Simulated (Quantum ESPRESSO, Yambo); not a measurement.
# Mg2Ge (Fm-3m): Bethe-Salpeter spectra with Yambo, part 3 of 4

How far does the k mesh set the exciton binding of Mg2Ge (Fm-3m)?

Quantum ESPRESSO 7.5 and Yambo 5.3.0; PBE and many-body steps on it, plane waves. Known limits of the many-body steps: not at the basis limit; mesh may overstate the screening; no spin-orbit coupling; coarse k mesh; bindings not settled in the k mesh.

So far. Step 8 (Triplet (no exchange term)): The lowest triplet lies at 1.539 eV; without spin-orbit coupling triplets are dark, so no spectrum is read. Step 9 (Empty states on the mesh, 6×6×6 mesh, 36 bands): On this mesh the gap is 0.135 eV.

The database entry behind the starting cell differs from later determinations by our own check (0.1 to 0.3 % short, probably kX units), so it need not match the best structure at ambient conditions.

## 11. k mesh (6×6×6)

This step: Bethe-Salpeter equation on PBE with a scissors shift, plane waves, norm-conserving pseudopotentials.

File bse6.in:

```
optics
bss
bse
em1s
dipoles
rim_cut
RandQpts= 1000000
RandGvec= 1 RL
Chimod= "HARTREE"
BSKmod= "SEX"
BSEmod= "resonant"
BSSmod= "d"
BSENGexx= 20 Ry
BSENGBlk= 4 Ry
% BSEQptR
 1 | 1 |
%
% BSEBands
 19 | 25 |
%
% BEnRange
 0 | 4 | eV
%
% BDmRange
 0.1 | 0.1 | eV
%
BEnSteps= 81
% BLongDir
 1 | 0 | 0 |
%
% BndsRnXs
 18 | 36 |
%
NGsBlkXs= 4 Ry
% LongDrXs
 1 | 1 | 1 |
%
% KfnQP_E
 0.57 | 1.0 | 1.0 |
%
WRbsWF
FFTGvecs= 52 Ry
```

Launch:

```console
$ OMP_NUM_THREADS=1 mpirun -n 4 yambo -F bse6.in -J bse6 -C bse6 > bse6.log
```

Output:

```text
 Yambo, version 5.3.0

 [02] CORE Variables Setup
 =========================

  [... cell, symmetries and grids as in the set-up ...]

  [02.05] Energies & Occupations
  ==============================

  [X] === General ===
  [X] Electronic Temperature                        :  0.000000  0.000000 [eV K]
  [X] Bosonic    Temperature                        :  0.000000  0.000000 [eV K]
  [X] Finite Temperature mode                       : no
  [X] El. density                                   :  0.64752E+24 [cm-3]
  [X] Fermi Level                                   :  7.521220 [eV]

  [X] === Gaps and Widths ===
  [X] Conduction Band Min                           :  0.134710 [eV]
  [X] Valence Band Max                              :  0.000000 [eV]
  [X] Filled Bands                                  :  21
  [X] Empty Bands                                   :   22   36
  [X] Direct Gap                                    :  1.045468 [eV]
  [X] Direct Gap localized at k                     :  1
  [X] Indirect Gap                                  :  0.134710 [eV]
  [X] Indirect Gap between kpts                     :   1  13
  [X] Last valence band width                       :  2.584686 [eV]
  [X] 1st conduction band width                     :  2.243551 [eV]

 [03] Transferred momenta grid and indexing
 ==========================================

 [BZ sampling] Q-grid is User defined and/or read from the database

 IBZ Q-points                                      :  16
 BZ  Q-points                                      :  216

 K/Q-points units:
 rlu = crystal or reduced units; cc = cartesian coordinates; iku = interal k-units

 Q [ 1]         [rlu]:  0.000000  0.000000  0.000000
 Q [ 2]         [rlu]: -0.22669E-16  0.50861E-17  0.16667
[...]
X matrix size                                    :   65
  X band range                                     :   18   36
  X e/h energy range                               : -1.000000 -1.000000 [eV]
  X Time ordering                                  : T
  X Hxc Kernel                                     : HARTREE
  X Drude frequency                                :  0.000000  0.000000
  X poles                                          :  100.0000 [o/o]
  RL vectors in the sum                            :  2741
  [r,Vnl] included                                 : yes
  Field direction                                  :  0.577350E-5  0.577350E-5  0.577350E-5
  BZ energy Double Grid                            : no
  BZ energy DbGd points                            : 0
  BZ Q point size factor                           : -1.000000
  X Optical Averaged directions                    : none

 [08] Bethe Salpeter Equation driver
 ===================================

  [08.01] Bethe Salpeter Equation @q1
  ===================================

   [08.01.01] Transition pre-analysis @q1
   ======================================

   [08.01.02] Transition Groups build-up @q1
   =========================================

   [BSK] Transition groups (total):   32
   [BSK] Size (resonant):  2592
   [BSK]         (total):  2592
   [BSK] N. of matrices :  1

   [08.01.03] Loading Dipoles @q1
   ==============================

   [08.01.04] Independent Particles properties @q1
   ===============================================

   ==========================================================

   [BSE] Exchange components :   701
   [BSE] Correlation components :    65   385

    [08.01.05.01] Screened interaction header I/O
    =============================================

    [08.01.05.02] Main kernel loop
    ==============================

    [08.01.05.03] Wave-Function Phases
    ==================================

    [BSE] WF phases found       :  64.88095 [o/o]

   [08.01.06] BSE solver(s) @q1
   ============================

   [08.01.07] Diago Solver @q1
   ===========================

 [11] Game Over & Game summary
```

Numbers from this step:

| Property | Result |
| --- | --- |
| transitions in the window | 2592 |
| direct gap of the transition levels | 1.615 eV |
| lowest state | 1.552 eV |
| first strong exciton (over a fiftieth of the strongest listed) | 1.552 eV |
| binding of the lowest state below the direct gap | 0.06300 eV |
| Coulomb term of one mesh cell | 0.07567 eV |

The binding is 0.83 times the screened Coulomb term of one mesh cell (0.08 eV), so it is not shown settled.

The lowest state lies at 1.552 eV, 0.063 eV under the direct gap.

Field along x; broadening 0.1 eV; transition window only. Limits: finite bands, cutoff and mesh; no spin-orbit coupling; exciton not shown settled in the k mesh. ε₂ against photon energy; read off at these points:

```
photon energy (eV)    BSE  no electron-hole interaction
              0.00  0.421                         0.346
              0.15  0.480                         0.390
              0.30  0.555                         0.444
              0.40  0.616                         0.487
              0.55  0.732                         0.567
              0.70  0.891                         0.672
              0.85   1.12                         0.819
              0.95   1.34                         0.954
              1.10   1.88                          1.26
              1.25   3.06                          1.85
              1.40   6.96                          3.44
              1.50   15.7                          6.81
              1.55   19.6                          10.3
              1.65   12.0                          13.1
              1.80   7.64                          5.64
              1.95   11.4                          5.55
              2.05   20.7                          7.60
              2.20   72.0                          18.7
              2.25   79.0                          28.4
              2.35   49.9                          53.5
              2.50   22.2                          33.9
              2.60   23.3                          19.2
              2.75   37.2                          19.7
              2.90   75.6                            37
              3.05   61.7                          64.7
              3.15   47.9                          82.6
              3.30   23.8                          62.2
              3.45   13.5                          37.5
              3.60   7.33                          14.5
              3.70   6.12                          9.88
              3.85   7.52                          9.69
              4.00   13.1                          15.0
```

## 12. Triplet (no exchange term)

bse7.in, as its differences from bse6.in of step 11:

```diff
@@ -12,3 +12,3 @@
 BSSmod= "d"
-BSENGexx= 20 Ry
+BSENGexx= 1 RL
 BSENGBlk= 4 Ry
```

Launch:

```console
$ OMP_NUM_THREADS=1 mpirun -n 4 yambo -F bse7.in -J bse7,bse6_W -C bse7 > bse7.log
```

Output:

```text
 Yambo, version 5.3.0

 [02] CORE Variables Setup
 =========================

  [... cell, symmetries and grids as in the set-up ...]

  [02.05] Energies & Occupations
  ==============================

  [X] === General ===
  [X] Electronic Temperature                        :  0.000000  0.000000 [eV K]
  [X] Bosonic    Temperature                        :  0.000000  0.000000 [eV K]
  [X] Finite Temperature mode                       : no
  [X] El. density                                   :  0.64752E+24 [cm-3]
[...]
[06] Dipoles
 ============

  [06.01] Setup: observables and procedures
  =========================================

  [WARNING] [r,Vnl^pseudo] included in position and velocity dipoles.

  [WARNING] In case H contains other non local terms, these are neglected

 [07] Static Dielectric Matrix
 =============================

    [08.01.05.02] Main kernel loop
    ==============================

    [08.01.05.03] Wave-Function Phases
    ==================================

    [BSE] WF phases found       :  64.88095 [o/o]

   [08.01.06] BSE solver(s) @q1
   ============================

   [08.01.07] Diago Solver @q1
   ===========================

 [11] Game Over & Game summary
```

The lowest triplet lies at 1.546 eV; without spin-orbit coupling triplets are dark, so no spectrum is read.

## 13. Empty states on the mesh, 8×8×8 mesh, 36 bands

This step: Quantum ESPRESSO 7.5; DFT, PBE, plane waves, norm-conserving pseudopotentials.

File pw.in:

```
&control
  calculation = 'nscf'
  prefix = 'x'
  outdir = 'o'
  pseudo_dir = 'pseudo'
/
&system
  ibrav = 0
  nat = 3
  ntyp = 2
  ecutwfc = 116.0
  nbnd = 36
  force_symmorphic = .true.
/
&electrons
  conv_thr = 1e-9
  electron_maxstep = 80
  diago_full_acc = .true.
  diago_thr_init = 5e-6
/
ATOMIC_SPECIES
  Mg 24.305 Mg.upf
  Ge 72.63 Ge.upf
CELL_PARAMETERS angstrom
  0.0000000000 3.1890000000 3.1890000000
  3.1890000000 0.0000000000 3.1890000000
  3.1890000000 3.1890000000 -0.0000000000
ATOMIC_POSITIONS crystal
  Mg 0.2500000000 0.2500000000 0.2500000000
  Mg 0.7500000000 0.7500000000 0.7500000000
  Ge 0.0000000000 0.0000000000 0.0000000000
K_POINTS automatic
  8 8 8 0 0 0
```

Launch:

```console
$ OMP_NUM_THREADS=1 mpirun -n 4 pw.x -nk 4 -in pw.in > pw.out
```

Output:

```text
[banner, memory and clock lines left out]
Program PWSCF v.7.5 starts

     Atomic positions and unit cell read from directory:
     o/x.save/

     Message from routine setup:
     using ibrav=0 with symmetry is DISCOURAGED, use correct ibrav instead

     G-vector sticks info

     bravais-lattice index     =            0
     lattice parameter (alat)  =       8.5225  a.u.
     unit-cell volume          =     437.7137 (a.u.)^3
     number of atoms/cell      =            3
     number of atomic types    =            2
     number of electrons       =        42.00
[...]
23.7956  23.7956  23.9087  26.7844

          k = 0.1768 0.1768-0.1768 (  9258 PWs)   bands (ev):

  -155.2769-102.4054-102.4054-102.4054 -68.6295 -68.6275 -35.4057 -35.4056
[...]
-16.1153  -1.7493   4.5098   7.0728   7.0728   8.9225  10.7717  10.7717
    12.3042  12.8025  12.8025  13.4265  16.5944  17.9761  17.9761  20.8004
    21.0152  21.0152  21.8045  27.1336

          k = 0.2652 0.2652-0.2652 (  9222 PWs)   bands (ev):

     [... further k-points ...]

     highest occupied, lowest unoccupied level (ev):     7.5212    7.6559

     XML data file, pseudopotentials, collected wavefunctions
```

It took 12 s on 4 MPI ranks; peak memory 0.38 GiB; 49 s of CPU time.

This step gave:

```yaml
gap: 0.1347 eV
k_of_the_valence_top: 0, 0, 0
k_of_the_conduction_bottom: 0, -0.5, -0.5
least_direct_gap: 1.045 eV
k_points_computed: 29
lowest_point_of_the_top_converged_band_above_the_valence_top: 14.05 eV
```

On this mesh the gap is 0.135 eV.

## 14. Conversion and set-up

This step: Yambo 5.3.0; conversion and set-up on PBE, plane waves, norm-conserving pseudopotentials.

Launch:

```console
$ (cd o/x.save; p2y > p2y.log; mv SAVE ../..); yambo > setup.log
```

Output:

```text
 Yambo, version 5.3.0

 [02] CORE Variables Setup
 =========================

  [02.01] Unit cells
  ==================

  Cell kind             :  FCC
  Atoms in the cell     :  Mg  Ge
  number of Mg atoms    :  2
  number of Ge atoms    :  1

  List of atomic masses
  Mass of Mg    :  24.30500
  Mass of Ge    :  72.63000

  List of atomic coordinates    : [cc]
  Mg1       :  3.013168  3.013168  3.013168  order 1
  Mg2       :  9.039505  9.039505  9.039505  order 2
  Ge1       :  0.000000  0.000000  0.000000  order 3

[...]
Q [ 1]         [rlu]:  0.000000  0.000000  0.000000
 Q [ 2]         [rlu]: -0.39753E-17 -0.39753E-17  0.12500
 Q [ 3]         [rlu]: -0.35706E-16 -0.79505E-17  0.25000
[...]
Q [ 8]         [rlu]: -0.79505E-17  0.12500      0.37500
 Q [ 9]         [rlu]: -0.13060E-16  0.12500      0.50000
 Q [10]         [rlu]:  0.15901E-16  0.12500     -0.37500
     [... 17 further rows ...]
 Q [28]         [rlu]:  0.125000 -0.500000 -0.375000
 Q [29]         [rlu]:  0.250000 -0.500000 -0.250000

  [03.01] X indexes
  =================

   [03.01.01] Sigma indexes
   ========================

 [06] Game Over & Game summary
```

## 15. k mesh (8×8×8)

This step: Bethe-Salpeter equation on PBE with a scissors shift, plane waves, norm-conserving pseudopotentials.

bse9.in, as its differences from bse7.in of step 12:

```diff
@@ -12,3 +12,3 @@
 BSSmod= "d"
-BSENGexx= 1 RL
+BSENGexx= 20 Ry
 BSENGBlk= 4 Ry
@@ -18,3 +18,3 @@
 % BSEBands
- 19 | 25 |
+ 19 | 23 |
 %
```

Launch:

```console
$ OMP_NUM_THREADS=1 mpirun -n 4 yambo -F bse9.in -J bse9 -C bse9 > bse9.log
```

Output:

```text
 Yambo, version 5.3.0

 [02] CORE Variables Setup
 =========================

  [... cell, symmetries and grids as in the set-up ...]

  [02.05] Energies & Occupations
  ==============================

  [X] === General ===
  [X] Electronic Temperature                        :  0.000000  0.000000 [eV K]
  [X] Bosonic    Temperature                        :  0.000000  0.000000 [eV K]
  [X] Finite Temperature mode                       : no
  [X] El. density                                   :  0.64752E+24 [cm-3]
[...]
[08.01.04] Independent Particles properties @q1
   ===============================================

   ==========================================================

   [BSE] Exchange components :   701
   [BSE] Correlation components :    65   385

    [08.01.05.01] Screened interaction header I/O
    =============================================

    [08.01.05.02] Main kernel loop
    ==============================

    [08.01.05.03] Wave-Function Phases
    ==================================

    [BSE] WF phases found       :  76.32184 [o/o]

   [08.01.06] BSE solver(s) @q1
   ============================

   [08.01.07] Diago Solver @q1
   ===========================

 [11] Game Over & Game summary
```

Numbers from this step:

| Quantity | Value |
| --- | --- |
| transitions in the window | 3072 |
| direct gap of the transition levels | 1.615 eV |
| lowest state | 1.555 eV |
| first strong exciton (over a fiftieth of the strongest listed) | 1.555 eV |
| binding of the lowest state below the direct gap | 0.06010 eV |
| Coulomb term of one mesh cell | 0.07090 eV |

The binding is 0.85 times the screened Coulomb term of one mesh cell (0.07 eV), so it is not shown settled.

The lowest state lies at 1.555 eV, 0.060 eV under the direct gap.

The window of bands is narrower than in the first exciton run, so this row is not like for like with it.

The program warns that the window of bands cuts a degenerate level, which breaks the symmetry of states and spectrum.

## 16. Triplet (no exchange term)

bse10.in, as its differences from bse9.in of step 15:

```diff
@@ -12,3 +12,3 @@
 BSSmod= "d"
-BSENGexx= 20 Ry
+BSENGexx= 1 RL
 BSENGBlk= 4 Ry
```

Launch:

```console
$ OMP_NUM_THREADS=1 mpirun -n 4 yambo -F bse10.in -J bse10,bse9_W -C bse10 > bse10.log
```

Output:

```text
 Yambo, version 5.3.0

 [02] CORE Variables Setup
 =========================

  [... cell, symmetries and grids as in the set-up ...]

  [02.05] Energies & Occupations
  ==============================

  [X] === General ===
  [X] Electronic Temperature                        :  0.000000  0.000000 [eV K]
  [X] Bosonic    Temperature                        :  0.000000  0.000000 [eV K]
  [X] Finite Temperature mode                       : no
  [X] El. density                                   :  0.64752E+24 [cm-3]
[...]
[06] Dipoles
 ============

  [06.01] Setup: observables and procedures
  =========================================

  [WARNING] [r,Vnl^pseudo] included in position and velocity dipoles.

  [WARNING] In case H contains other non local terms, these are neglected

 [07] Static Dielectric Matrix
 =============================

    [08.01.05.02] Main kernel loop
    ==============================

    [08.01.05.03] Wave-Function Phases
    ==================================

    [BSE] WF phases found       :  76.32184 [o/o]

   [08.01.06] BSE solver(s) @q1
   ============================

   [08.01.07] Diago Solver @q1
   ===========================

 [11] Game Over & Game summary
```

The lowest triplet lies at 1.553 eV; without spin-orbit coupling triplets are dark, so no spectrum is read.

The program warns that the window of bands cuts a degenerate level, which breaks the symmetry of states and spectrum.

## 17. Empty states on the mesh, 10×10×10 mesh, 36 bands

This step: Quantum ESPRESSO 7.5; DFT, PBE, plane waves, norm-conserving pseudopotentials.

pw.in: that of step 13 with these lines changed.

```diff
@@ -32,2 +32,2 @@
 K_POINTS automatic
-  8 8 8 0 0 0
+  10 10 10 0 0 0
```

Launch:

```console
$ OMP_NUM_THREADS=1 mpirun -n 4 pw.x -nk 4 -in pw.in > pw.out
```

Output:

```text
[banner, memory and clock lines left out]
Program PWSCF v.7.5 starts

     Atomic positions and unit cell read from directory:
     o/x.save/

     Message from routine setup:
     using ibrav=0 with symmetry is DISCOURAGED, use correct ibrav instead

     G-vector sticks info

     bravais-lattice index     =            0
     lattice parameter (alat)  =       8.5225  a.u.
     unit-cell volume          =     437.7137 (a.u.)^3
     number of atoms/cell      =            3
     number of atomic types    =            2
     number of electrons       =        42.00
[...]
24.3520  24.3521  24.3620  26.7320

          k = 0.1414 0.1414-0.1414 (  9258 PWs)   bands (ev):

  -155.2769-102.4054-102.4054-102.4054 -68.6296 -68.6273 -35.4063 -35.4062
[...]
-16.1154  -1.9190   5.1499   7.1872   7.1872   9.0611  10.7996  10.7996
    11.6967  12.6226  12.6226  13.6252  15.6960  17.1207  17.1207  20.1928
    22.0984  22.0984  22.5438  26.9788

          k = 0.2121 0.2121-0.2121 (  9240 PWs)   bands (ev):

     [... further k-points ...]

     highest occupied, lowest unoccupied level (ev):     7.5212    7.6559

     XML data file, pseudopotentials, collected wavefunctions
```

The job ended after 21 s (4 MPI ranks; peak memory 0.38 GiB).

Numbers from this step:

- gap: 0.1347 eV
- k of the valence top: 0, 0, 0
- k of the conduction bottom: 0, -0.5, -0.5
- least direct gap: 1.045 eV
- k points computed: 47
- lowest point of the top converged band, above the valence top: 14.05 eV

On this mesh the gap is 0.135 eV.

## 18. Conversion and set-up

This step: Yambo 5.3.0; conversion and set-up on PBE, plane waves, norm-conserving pseudopotentials.

Launch:

```console
$ (cd o/x.save; p2y > p2y.log; mv SAVE ../..); yambo > setup.log
```

Output:

```text
 Yambo, version 5.3.0

 [02] CORE Variables Setup
 =========================

  [02.01] Unit cells
  ==================

  Cell kind             :  FCC
  Atoms in the cell     :  Mg  Ge
  number of Mg atoms    :  2
  number of Ge atoms    :  1

  List of atomic masses
  Mass of Mg    :  24.30500
  Mass of Ge    :  72.63000

  List of atomic coordinates    : [cc]
  Mg1       :  3.013168  3.013168  3.013168  order 1
  Mg2       :  9.039505  9.039505  9.039505  order 2
  Ge1       :  0.000000  0.000000  0.000000  order 3

[...]
Q [ 1]         [rlu]:  0.000000  0.000000  0.000000
 Q [ 2]         [rlu]: -0.30667E-17 -0.30667E-17  0.10000
 Q [ 3]         [rlu]: -0.55662E-17 -0.55662E-17  0.20000
[...]
Q [ 8]         [rlu]: -0.97220E-17  0.10000      0.20000
 Q [ 9]         [rlu]: -0.22280E-16  0.10000      0.30000
 Q [10]         [rlu]: -0.86329E-17  0.10000      0.40000
     [... 35 further rows ...]
 Q [46]         [rlu]:  0.200000  0.400000 -0.300000
 Q [47]         [rlu]:  0.200000 -0.500000 -0.300000

  [03.01] X indexes
  =================

   [03.01.01] Sigma indexes
   ========================

 [06] Game Over & Game summary
```

(Continued in part 4 of 4.)

[Paths, hosts, dates, memory and timing lines, banners, echoed tables and standing remarks are left out of the program output.]

[Logs are printed without paths, hosts, clocks, repeated set-up lines and the standing remarks that a program may print on its own settings, such as how far it seeks lower states.]

[Runs of the session that timed out or met a known fault of the program may be left out.]

[Hosts, paths, dates, database ids (printed as entryN), source tags and the programs' standing remarks are cut or masked in the printed files.]
